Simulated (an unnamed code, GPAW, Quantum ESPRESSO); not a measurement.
# Bands by layer and vacuum level of the (001) face of ZrGeTe (12-atom slab), part 10 of 10

Aim: the bands that angle-resolved photoemission would see on the (001) face of ZrGeTe (12-atom slab), and the vacuum level.

From the literature, measured:
- Band energy, surface-state Dirac point at X-bar, binding energy below the Fermi level, approximate: 400 meV (ARPES; single crystal cleaved in situ, measured at 15-20 K; surface-state feature, needs a slab calculation; position relative to the Fermi level depends on sample doping). “Observation of Gapless Dirac Surface States in ZrGeTe”, 2017, arxiv:1711.08011.
- Spin–orbit splitting, Rashba momentum splitting of the floating surface state at X-bar along M-X-M: 0.015 A-1 (ARPES, second derivative of intensity; (001) surface of a vapor-transport-grown single crystal; 80 K; only a trace of splitting, seen in second-derivative ARPES intensity; compared in the paper with a calculated momentum offset of 0.0146 A-1). “Dirac Nodal Line and Rashba Splitting Surface States in Nonsymmorphic ZrGeTe”, 2019, arxiv:1912.07002.

unnamed code, Quantum ESPRESSO 7.5 and GPAW 26.7.0; DFT, LDA, plane-wave PAW, default files, scalar-relativistic (the session's first sound run).

So far, work function, upper face (eV): step 3 (relaxing the atoms, LDA) 4.96; step 4 (bands by layer, LDA) 4.84; step 5 (with spin–orbit coupling, LDA spin-orbit) 4.83; step 8 (Quantum ESPRESSO: planar potential) 4.85; step 11 (GPAW, plane waves, LDA, GPAW) 4.85.

**12. GPAW with atomic orbitals (continued)**

Level of this step: DFT, LDA, PAW datasets of GPAW, numerical atomic orbitals (LCAO), scalar-relativistic (GPAW).

The DOS has structure finer than the step of the table below, so its rows give means over 0.5 eV, whole bins alone (the curve runs from -14.7 to 1.55 eV). Peaks (eV: height): -11.55: 8.45, -4.05: 9.28, -3.55: 9.76, -2.15: 12.9, -1.25: 11.8, 0.25: 7.40, 1.05: 8.57.

The DOS by E, zero at the Fermi level; means over each step:

```csv
E (eV),DOS (states/eV/cell)
-14.0,0
-13.5,0.246
-13.0,0.888
-12.5,1.07
-12.0,3.04
-11.5,6.07
-11.0,5.32
-10.5,2.25
-10.0,1.88
-9.5,1.42
-9.0,2.15
-8.5,1.10
-8.0,2.87
-7.5,0.565
-7.0,1.09
-6.5,0.908
-6.0,1.22
-5.5,4.82
-5.0,4.40
-4.5,4.87
-4.0,7.34
-3.5,7.98
-3.0,8.67
-2.5,11.1
-2.0,9.49
-1.5,10.6
-1.0,6.12
-0.5,3.61
0.0,3.24
0.5,4.28
1.0,7.37
```

Levels are drawn here with a half width of 0.05 eV, so heights of A(k,E) don't compare between steps with other widths.

**13. The programs side by side**

Each program ran the same cell and functional with its own potentials and basis. Levels are from each run's zero of energy. The LCAO run uses a double-zeta polarised basis, which isn't converged: its levels can miss those of plane waves by tenths of an eV or more, filled ones included.

```csv
quantity,unnamed code,QE,GPAW,GPAW LCAO
"work function, upper face (eV)",4.84,4.85,4.85,4.89
level at M (eV),-2.00,-2.00,-2.00,-1.99
level at M (eV),-1.91,-1.90,-1.90,-1.92
level at M (eV),-1.90,-1.90,-1.90,-1.92
level at M (eV),1.36,1.33,1.36,1.40
level at Γ (eV),-0.45,-0.45,-0.45,-0.47
level at Γ (eV),0.05,0.01,0.06,0.14
level at Γ (eV),0.21,0.20,0.22,0.23
level at Γ (eV),0.27,0.26,0.27,0.29
level at X (eV),-0.57,-0.57,-0.57,-0.57
level at X (eV),-0.55,-0.55,-0.56,-0.57
level at X (eV),-0.43,-0.44,-0.44,-0.46
level at X (eV),0.68,0.69,0.68,0.69
```

**14. GPAW: core holes**

This step: DFT, LDA, PAW datasets of GPAW, plane waves, scalar-relativistic (GPAW 26.7.0).

System of this step: ZrGeTe. The cell holds 48 atoms: 16 Te, 16 Zr and 16 Ge. Cell: a = 7.732 Å, b = 7.732 Å, c = 30.997 Å, α = 90.0°, β = 90.0°, γ = 90.0°. It derives from ZrGeTe. How the cell was made: stoichiometric; both faces alike. Regions: L1, 4 atoms (4 Te); L2, 4 atoms (4 Zr); L3, 8 atoms (8 Ge); mid, 8 atoms (8 Te); rest, 24 atoms (12 Zr, 8 Ge and 4 Te). Vacuum lies along c.

Core holes in GPAW use datasets generated with one core electron removed, a separate route to the same levels.

Contents of run.py:

```python
import json
import numpy as np
from ase import Atoms
from ase.parallel import paropen
from gpaw import GPAW, PW, FermiDirac, Mixer, MixerDif, setup_paths

setup_paths.insert(0, '.')
atoms = Atoms(['Te', 'Te', 'Te', 'Te', 'Zr', 'Zr', 'Zr', 'Zr', 'Ge', 'Ge', 'Ge', 'Ge', 'Ge', 'Ge', 'Ge', 'Ge', 'Zr', 'Zr', 'Zr', 'Zr', 'Te', 'Te', 'Te', 'Te', 'Te', 'Te', 'Te', 'Te', 'Zr', 'Zr', 'Zr', 'Zr', 'Ge', 'Ge', 'Ge', 'Ge', 'Ge', 'Ge', 'Ge', 'Ge', 'Zr', 'Zr', 'Zr', 'Zr', 'Te', 'Te', 'Te', 'Te'],
              cell=[[7.732, 0.0, 0.0], [0.0, 7.732, 0.0], [0.0, 0.0, 30.996656]],
              scaled_positions=[[0.25, 0.5, 0.743468], [0.25, 1.0, 0.743468], [0.75, 0.5, 0.743468], [0.75, 1.0, 0.743468], [0.5, 0.25, 0.704812], [0.5, 0.75, 0.704812], [1.0, 0.25, 0.704812], [1.0, 0.75, 0.704812], [0.25, 0.25, 0.637543], [0.25, 0.75, 0.637543], [0.75, 0.25, 0.637543], [0.75, 0.75, 0.637543], [0.5, 0.5, 0.637543], [0.5, 1.0, 0.637543], [1.0, 0.5, 0.637543], [1.0, 1.0, 0.637543], [0.25, 0.5, 0.569632], [0.25, 1.0, 0.569632], [0.75, 0.5, 0.569632], [0.75, 1.0, 0.569632], [0.5, 0.25, 0.535509], [0.5, 0.75, 0.535509], [1.0, 0.25, 0.535509], [1.0, 0.75, 0.535509], [0.25, 0.5, 0.464491], [0.25, 1.0, 0.464491], [0.75, 0.5, 0.464491], [0.75, 1.0, 0.464491], [0.5, 0.25, 0.430368], [0.5, 0.75, 0.430368], [1.0, 0.25, 0.430368], [1.0, 0.75, 0.430368], [0.25, 0.25, 0.362457], [0.25, 0.75, 0.362457], [0.75, 0.25, 0.362457], [0.75, 0.75, 0.362457], [0.5, 0.5, 0.362457], [0.5, 1.0, 0.362457], [1.0, 0.5, 0.362457], [1.0, 1.0, 0.362457], [0.25, 0.5, 0.295188], [0.25, 1.0, 0.295188], [0.75, 0.5, 0.295188], [0.75, 1.0, 0.295188], [0.5, 0.25, 0.256532], [0.5, 0.75, 0.256532], [1.0, 0.25, 0.256532], [1.0, 0.75, 0.256532]],
              pbc=(True, True, True))
params = dict(mode=PW(420),
              xc='LDA',
              kpts={'size': (4, 4, 1), 'gamma': True},
              occupations=FermiDirac(0.02),
              nbands=-11,
              maxiter=200,
              txt='gs.txt',
              mixer=Mixer(0.05, 8, 80))
atoms.calc = calc = GPAW(**params)
atoms.get_potential_energy()
ef = calc.get_fermi_level()
nk, ns = len(calc.get_ibz_k_points()), calc.get_number_of_spins()
out = dict(free=atoms.get_potential_energy(force_consistent=True), ef=ef, nel=calc.get_number_of_electrons(), cell=atoms.cell[:], frac=atoms.get_scaled_positions(wrap=False),
           eig=[[calc.get_eigenvalues(k, s) for k in range(nk)] for s in range(ns)], forces=atoms.get_forces(apply_constraint=False))
out['v'] = calc.get_electrostatic_potential().mean(axis=(0, 1))
out['site_potential'] = calc.get_atomic_electrostatic_potentials()
e0 = out['free'] + calc.get_reference_energy()
out['levels'] = {}
for i in [0, 4, 12, 20]:
    hole = atoms.copy()
    hole.calc = GPAW(**{**params, 'charge': -1, 'txt': f'hole{i}.txt', 'setups': {**params.get('setups', {}), i: 'hole' + params.get('setups', {}).get(atoms[i].symbol, '')}})
    out['levels'][i] = hole.get_potential_energy(force_consistent=True) + hole.calc.get_reference_energy() - e0
    with paropen('out.json', 'w') as f:
        json.dump(out, f, default=lambda a: a.tolist())
```

Run with:

```
$ gpaw-setup -f LDA Te > setup.log
$ gpaw-setup -f LDA Zr > setup.log
$ gpaw-setup -f LDA Ge > setup.log
$ gpaw-setup -f LDA --core-hole=3d,1.0 --name=hole Te > setup.log
$ gpaw-setup -f LDA --core-hole=3d,1.0 --name=hole Zr > setup.log
$ gpaw-setup -f LDA --core-hole=3d,1.0 --name=hole Ge > setup.log
$ OMP_NUM_THREADS=1 mpirun -n 4 gpaw python run.py > run.log
```

Numbers of over 12 decimals in the logs are rounded to 6 here.

The log of the run:

```text
__  _  _
 | _ |_)|_||  |
 |__||  | ||/\| - 26.7.0

units:  Angstrom and eV
cores:  4
OpenMP: True

Versions:

Paths:

Git-hashes:

OMP_NUM_THREADS: 1

Environment variables:
  GPAW_CPUPY:          False
  GPAW_DEBUG:          False
  GPAW_MPI_BACKEND:    cgpaw
  GPAW_MPI_OPTIONS:    None
  GPAW_NO_C_EXTENSION: False
  GPAW_NO_GPU_MPI:     False
  GPAW_TRACE:          False
  GPAW_USE_GPUS:       False

Input parameters:
  mode=PW(ecut=420.0),
  kpts=MonkhorstPack(size=(4, 4, 1), gamma=True),
  maxiter=200,
  mixer=Pulay(name='pulay', nmaxold=8, beta=0.05, weight=80, sigma=0.015, g_ss=None),
  nbands=-11,
  occupations=Occupations(name='fermi-dirac', width=0.02, fixmagmom=False),
  xc=XC(name='LDA')

Diagonalizing LCAO Hamiltonian
Converting LCAO to pw mode
      .------------------.
     /|                  |
    / |                  |
   /  |                  |
  /   |                  |
 *    |                  |
 |    |                  |
 |    |                  |
 |    |                  |
[...]
|   Zr Te    Zr  Te     |
[...]
|Zr  Te Ge Zr Te  Ge    |
 | Ge |      Ge          |
[...]
|    |Ge       Ge       |
 Ge  Te ZrGe  Te  Zr     |
[...]
|Te  Zr    Te Zr        |
[...]
|   Zr Te    Zr  Te     |
[...]
|Zr  Te Ge Zr Te  Ge    |
[...]
| Ge |      Ge          |
 |    |Ge       Ge       |
 Ge   | ZrGe      Zr     |
 |   Te       Te         |
[...]
|Te  Zr    Te Zr        |
[...]
|    |                  |
 |    |                  |
 |    .------------------.
 |   /                  /
 |  /                  /
 | /                  /
 |/                  /
 *------------------*

Atoms  # Å, Bohr magnetons
|    | symbol |        x |        y |         z |    initial magnetic moments |
|----|--------|----------|----------|-----------|-----------------------------|
|  0 |     Te | 1.933000 | 3.866000 | 23.045022 | ( 0.0000,  0.0000,  0.0000) |
|  1 |     Te | 1.933000 | 7.732000 | 23.045022 | ( 0.0000,  0.0000,  0.0000) |
|  2 |     Te | 5.799000 | 3.866000 | 23.045022 | ( 0.0000,  0.0000,  0.0000) |
[...]
|  4 |     Zr | 3.866000 | 1.933000 | 21.846815 | ( 0.0000,  0.0000,  0.0000) |
|  5 |     Zr | 3.866000 | 5.799000 | 21.846815 | ( 0.0000,  0.0000,  0.0000) |
|  6 |     Zr | 7.732000 | 1.933000 | 21.846815 | ( 0.0000,  0.0000,  0.0000) |
[...]
|  8 |     Ge | 1.933000 | 1.933000 | 19.761701 | ( 0.0000,  0.0000,  0.0000) |
|  9 |     Ge | 1.933000 | 5.799000 | 19.761701 | ( 0.0000,  0.0000,  0.0000) |
| 10 |     Ge | 5.799000 | 1.933000 | 19.761701 | ( 0.0000,  0.0000,  0.0000) |
[...]
|    p |        |      23.164 |    1.005 |
    |    d |        |       0.000 |    1.005 |

    Using partial waves for Ge as LCAO basis

Reference energy: -5431070.024894  # eV

eigensolver:
  PPCG
  Converge bands: occupied
  niter=2

density mixing:
  Pulay-Mixer
  Linear mixing parameters: 0.05
  Old densities: 8
  Fourier metric: weight=80, sigma=0.015

occupation numbers:
  Fermi-Dirac:
    width: 0.0200  # eV

poisson solver:
  ecut: 3360.0  # eV

xc functional:
  name: None

convergence criteria:
- Maximum [total energy] change in last 3 cyles: 0.0005 eV / valence electron
- Maximum integral of absolute [dens]ity change: 0.0001 electrons / valence electron
- Maximum integral of absolute [eigenst]ate change: 4e-08 eV^2 / valence electron
maximum number of iterations: 200

SCF iterations
|iter     |      energy | eigst |  dens |
|---------|-------------|-------|-------|
|iter:   1| -320.196589 | +0.37 |       |
|iter:   2| -318.610760 | -0.73 | -1.18 |
|iter:   3| -315.961728 | -0.37 | -1.22 |
|iter:   4| -316.093211 | -1.20 | -1.35 |
[...]
|iter:  10| -315.153325 | -1.48 | -2.06 |
|iter:  11| -315.141366 | -2.06 | -2.31 |
|iter:  12| -315.143302c| -3.20 | -2.36 |
|iter:  13| -315.145798c| -2.53 | -2.37 |
|iter:  14| -315.132762c| -3.22 | -2.51 |
[...]
|iter:  26| -315.119217c| -5.88 | -3.65 |
|iter:  27| -315.119176c| -5.26 | -3.70 |
|iter:  28| -315.119173c| -5.91 | -4.14c|
|iter:  29| -315.119182c| -5.92 | -4.14c|
|iter:  30| -315.119174c| -6.30 | -4.12c|
[...]
|iter:  34| -315.119173c| -6.77 | -4.59c|
|iter:  35| -315.119173c| -7.36 | -4.87c|
|iter:  36| -315.119173c| -7.86c| -4.87c|

Converged in 36 steps
Energy contributions relative to reference atoms: (reference = -5431070.024894)

Energy contributions:
  Kinetic:         381.125920
  Coulomb:        -368.414422
  Zero:              6.274688
  External:          0.000000
  Xc:             -334.093912
  Entropy:          -0.022895
  Spinorbit:         0.000000
  ----------------------------
  Free energy:    -315.130620
  Extrapolated:   -315.119173

dipole moment: (-346.920198, -346.920198, 0.008484)  # |e|*Ang

Fermi level: 2.985
Eigenvalues  # (at kpt = [0.000, 0.000, 0.000])
| band index |      eig [eV] | occ [0-2] |
|------------|---------------|-----------|
|          0 |       -46.297 |     2.000 |
|        ... |               |           |
|        172 |         2.428 |     2.000 |
|        173 |         2.428 |     2.000 |
[...]
|        185 |         3.664 |     0.000 |
|        186 |         3.664 |     0.000 |

No gap
No difference between direct/indirect transitions

Forces  # eV/Ang
|        x |        y |        z |
|----------|----------|----------|
| -0.00007 |  0.00000 | -0.06722 |  # Te   0
| -0.00006 |  0.00000 | -0.06721 |  # Te   1
|  0.00007 |  0.00000 | -0.06722 |  # Te   2
[...]
|  0.00000 | -0.00006 |  0.06721 |  # Te  46
|  0.00000 |  0.00006 |  0.06721 |  # Te  47

```

The run was cut off at its time limit.

**15. What came out**

```yaml
work_function: 4.84 eV
states_held_at_the_top: 1.31 eV at Γ (48 % on each face); 1.31 eV at Γ (48 % on each face); -1.38 eV at Γ (46 % on each face); -1.40 eV at Γ (44 % on each face)
```

In words: The Fermi level of the (001) face of ZrGeTe (12-atom slab) lies 4.84 eV below the vacuum. 9 levels of weight over 0.3 between −3.0 and 2.7 eV at the labelled points keep to the outer layers (over 36 % in the top region, under 6 % in the middle), as surface states do; of these the nearest to the zero is at 1.31 eV (Γ), an empty state that only inverse or two-photon photoemission would see. At 21.2 eV the valence spectrum has its highest listed peaks within 10.8 eV at 0.7 eV (Zr 4d), 1.4 eV (Zr 4d), 2.2 eV (Zr 4d), 3.2 eV (Zr 4d) and 3.8 eV (Zr 4d). At 1486.7 eV the valence spectrum has its highest listed peaks within 13 eV at 1.4 eV (mixed, Zr 4d leading), 2.2 eV (Te 5p), 3.5 eV (Te 5p), 3.9 eV (Te 5p) and 11.0 eV (Te 5s), and the deeper Ge 3d line at 24.4 eV is higher still (without the spin–orbit splitting that a measurement shows). The shell named is the one with most of the intensity, cross sections included, not always the one with most states there. With spin-orbit coupling on, the work function stays within 0.02 eV. The plane-wave programs agree on the work function, upper face to 0.01 eV. Over the 12 levels in this table, those of QE differ from the unnamed code's by 0.010 eV on average and 0.032 eV at most, matching each to the nearest level within 0.3 eV. Over the 12 levels in this table, those of GPAW differ from the unnamed code's by 0.005 eV on average and 0.011 eV at most, matching each to the nearest level within 0.3 eV. Over the 12 levels in this table, those of GPAW LCAO differ from the unnamed code's by 0.025 eV on average and 0.093 eV at most, matching each to the nearest level within 0.3 eV. No difference from the measured values is worked out, since they weren't matched one to one with these outputs. Semilocal functionals put filled localised shells such as Ge 3d too near the top of the filled states.

[Logs are printed without paths, hosts, clocks, repeated set-up lines and the standing remarks that a program may print on its own settings, such as how far it seeks lower states.]

[Hosts, paths, dates, database ids (printed as entryN), source tags and the programs' standing remarks are cut or masked in the printed files.]

[Maps of the electrostatic potential energy from the unnamed code leave out the sawtooth potential of an applied field or a dipole correction, so their vacuum need not be flat; work functions include it.]
